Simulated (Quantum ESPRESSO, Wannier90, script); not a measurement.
# CoH: do exchange couplings predict the energies of magnetic orders?, part 2 of 2

How well do couplings taken about one state of CoH predict the energy of another order?

Quantum ESPRESSO, Wannier90 and TB2J; PBE, plane waves, collinear spins.

So far. Step 2 (The magnetic state): The run ends ferromagnetic, in the typed pattern.

### 8. Order with parallel moments +

Level of this step: PBE plane-wave DFT, collinear spins, PseudoDojo norm-conserving scalar-relativistic potentials (Quantum ESPRESSO).

Each order is converged on its own, with no rigid moments, to test what the couplings predict.

Contents of order.in:

```
&control
  calculation = 'scf', prefix = 'w', outdir = './tmp', pseudo_dir = './pseudo'
/
&system
  ibrav = 0, nat = 2, ntyp = 2
  ecutwfc = 82
  occupations = 'smearing', smearing = 'fd', degauss = 0.003675
  nspin = 2
  starting_magnetization(1) = 0.176
/
&electrons
  conv_thr = 1e-07, mixing_beta = 0.25, mixing_mode = 'local-TF', electron_maxstep = 100
/
CELL_PARAMETERS angstrom
 0.00000000 1.84296171 1.84296171
 1.84296171 0.00000000 1.84296171
 1.84296171 1.84296171 0.00000000
ATOMIC_SPECIES
 Co 1.0 Co.upf
 H 1.0 H.upf
ATOMIC_POSITIONS crystal
 Co 0.00000000 0.00000000 0.00000000
 H 0.50000000 0.50000000 0.50000000
K_POINTS automatic
 14 14 14 0 0 0
```

Launch:

```console
OMP_NUM_THREADS=1 mpirun -n 4 pw.x -nk 4 -in order.in > order.out
```

Output:

```text
[excerpt: banner, timings and solver notes left out]
[banner, memory and clock lines left out]
     bravais-lattice index     =            0
     lattice parameter (alat)  =       4.9253  a.u.
     unit-cell volume          =      84.4842 (a.u.)^3
     number of atoms/cell      =            2
     number of atomic types    =            2
     number of electrons       =        18.00
[...]
xc contribution           =     -56.88012183 Ry
     ewald contribution        =    -196.20749844 Ry
     total magnetization       =     1.22 Bohr mag/cell
     absolute magnetization    =     1.36 Bohr mag/cell
     convergence has been achieved in  10 iterations
     XML data file, charge density, pseudopotentials, collected wavefunctions
                                        0.00s GPU  (    1659 calls)
                                        0.00s GPU  (    1659 calls)
[key lines of the parts left out:]
!    total energy              =    -307.23363186 Ry
the Fermi energy is    18.2295 ev
```

Wall time 12 s (4 MPI ranks of Arm Neoverse V2, shared host).

The typed signs were kept, and the largest moment is 1.22 μB.

### 9. Order antiferro q=(0,0,1/2) +−

The next order is run with the same settings on a mesh of roughly like spacing.

Contents of order.in:

```
&control
  calculation = 'scf', prefix = 'w', outdir = './tmp', pseudo_dir = './pseudo'
/
&system
  ibrav = 0, nat = 4, ntyp = 3
  ecutwfc = 82
  occupations = 'smearing', smearing = 'fd', degauss = 0.003675
  nspin = 2
  starting_magnetization(1) = 0.176
  starting_magnetization(2) = -0.176
/
&electrons
  conv_thr = 1e-07, mixing_beta = 0.25, mixing_mode = 'local-TF', electron_maxstep = 100
/
CELL_PARAMETERS angstrom
 0.00000000 1.84296171 1.84296171
 1.84296171 0.00000000 1.84296171
 3.68592342 3.68592342 0.00000000
ATOMIC_SPECIES
 Co1 1.0 Co.upf
 Co2 1.0 Co.upf
 H 1.0 H.upf
ATOMIC_POSITIONS crystal
 Co1 0.00000000 0.00000000 0.00000000
 Co2 0.00000000 0.00000000 0.50000000
 H 0.50000000 0.50000000 0.25000000
 H 0.50000000 0.50000000 0.75000000
K_POINTS automatic
 14 14 7 0 0 0
```

Output:

```text
[excerpt: banner, timings and solver notes left out]
[banner, memory and clock lines left out]
     bravais-lattice index     =            0
     lattice parameter (alat)  =       4.9253  a.u.
     unit-cell volume          =     168.9684 (a.u.)^3
     number of atoms/cell      =            4
     number of atomic types    =            3
     number of electrons       =        36.00
[...]
xc contribution           =    -113.72364271 Ry
     ewald contribution        =    -392.41499688 Ry
     total magnetization       =     0.00 Bohr mag/cell
     absolute magnetization    =     1.83 Bohr mag/cell
     convergence has been achieved in  15 iterations
     XML data file, charge density, pseudopotentials, collected wavefunctions
                                        0.00s GPU  (    3548 calls)
                                        0.00s GPU  (    3548 calls)
[key lines of the parts left out:]
!    total energy              =    -614.44929421 Ry
the Fermi energy is    18.0345 ev
```

Elapsed: 78 s, on 4 MPI ranks.

The typed signs were kept, and the largest moment is 0.82 μB.

### 10. Order antiferro q=(0,1/2,1/2) +−

The next order is run with the same settings on a mesh of roughly like spacing.

This run holds the same structure in another cell (b 2.606 → 5.213 Å, c 5.213 → 4.514 Å, α 60.0 → 30.0°, β 60.0 → 54.7°).

order.in, as its differences from that of step 9:

```diff
@@ -16,4 +16,4 @@
  0.00000000 1.84296171 1.84296171
- 1.84296171 0.00000000 1.84296171
- 3.68592342 3.68592342 0.00000000
+ 3.68592342 0.00000000 3.68592342
+ 3.68592342 1.84296171 1.84296171
 ATOMIC_SPECIES
@@ -24,6 +24,6 @@
  Co1 0.00000000 0.00000000 0.00000000
- Co2 0.00000000 0.00000000 0.50000000
- H 0.50000000 0.50000000 0.25000000
- H 0.50000000 0.50000000 0.75000000
+ Co2 0.00000000 0.50000000 0.00000000
+ H 0.50000000 0.00000000 0.50000000
+ H 0.50000000 0.50000000 0.50000000
 K_POINTS automatic
- 14 14 7 0 0 0
+ 14 14 14 0 0 0
```

Output:

```text
[excerpt: banner, timings and solver notes left out]
[banner, memory and clock lines left out]
     bravais-lattice index     =            0
     lattice parameter (alat)  =       4.9253  a.u.
     unit-cell volume          =     168.9684 (a.u.)^3
     number of atoms/cell      =            4
     number of atomic types    =            3
     number of electrons       =        36.00
[...]
xc contribution           =    -113.68859990 Ry
     ewald contribution        =    -392.41499688 Ry
     total magnetization       =     0.00 Bohr mag/cell
     absolute magnetization    =     0.73 Bohr mag/cell
     convergence has been achieved in  14 iterations
     XML data file, charge density, pseudopotentials, collected wavefunctions
                                        0.00s GPU  (    6507 calls)
                                        0.00s GPU  (    6507 calls)
[key lines of the parts left out:]
!    total energy              =    -614.44517167 Ry
the Fermi energy is    17.9749 ev
```

Run time: 3.7 min. Hardware: 4 MPI ranks; 15 min of CPU time.

The typed signs were kept, and the largest moment is 0.33 μB.

### 11. Prediction against energy

With E = −Σ J e·e over ordered pairs, the couplings give each order's energy by summing J times the product of the signs. Wavevectors q are fractions of the reciprocal vectors of the primitive cell. Both columns are counted from the first order, in meV a magnetic atom.

| order | largest moment (μB) | self-consistent | from the couplings |
| --- | --- | --- | --- |
| ferro + | 1.22 | 0.0 | 0.0 |
| antiferro q=(0,0,1/2) +− | 0.82 | 122.2 | 96.9 |
| antiferro q=(0,1/2,1/2) +− | 0.33 | 150.3 | 143.1 |

### 12. Outcome

- energy of antiferro q=(0,0,1/2) +− above the first order: 122.2 meV self-consistent, 96.9 meV from the couplings
- energy of antiferro q=(0,1/2,1/2) +− above the first order: 150.3 meV self-consistent, 143.1 meV from the couplings

**Reading.** For antiferro q=(0,0,1/2) +− the couplings predict 96.9 meV and the self-consistent runs give 122.2 meV, a ratio of 0.79. The moment changes from 1.22 to 0.82 μB, so the two orders aren't linked by a rigid rotation alone. For antiferro q=(0,1/2,1/2) +− the couplings predict 143.1 meV and the self-consistent runs give 150.3 meV, a ratio of 0.95. The moment changes from 1.22 to 0.33 μB, so the two orders aren't linked by a rigid rotation alone. Of the orders run, ferro + lies lowest. The couplings were taken on one mesh alone. The couplings reach to 7.8 Å, describe small rotations about one state, and rest on the on-site splitting alone; TB2J also has known faults with misplaced Wannier centres. Other orders than these were not tried. The cell comes from a database of computed structures and need not be a phase that has been made.

[Logs and program files are shortened in this print: banners, set-up blocks, solver, clock and traceback lines can be left out without a mark of their own.]

[Logs are printed without paths, hosts, clocks, repeated set-up lines and the standing remarks that a program may print on its own settings, such as how far it seeks lower states.]

[Hosts, paths, dates, database ids (printed as entryN), source tags and the programs' standing remarks are cut or masked in the printed files.]

[Where a cell is said to come from a database of computed structures, the database is the Materials Project.]

[Lattice constants of own cells that a recipe calls measured were typed without a cited source.]

[This study's Quantum ESPRESSO runs used version 7.5.]
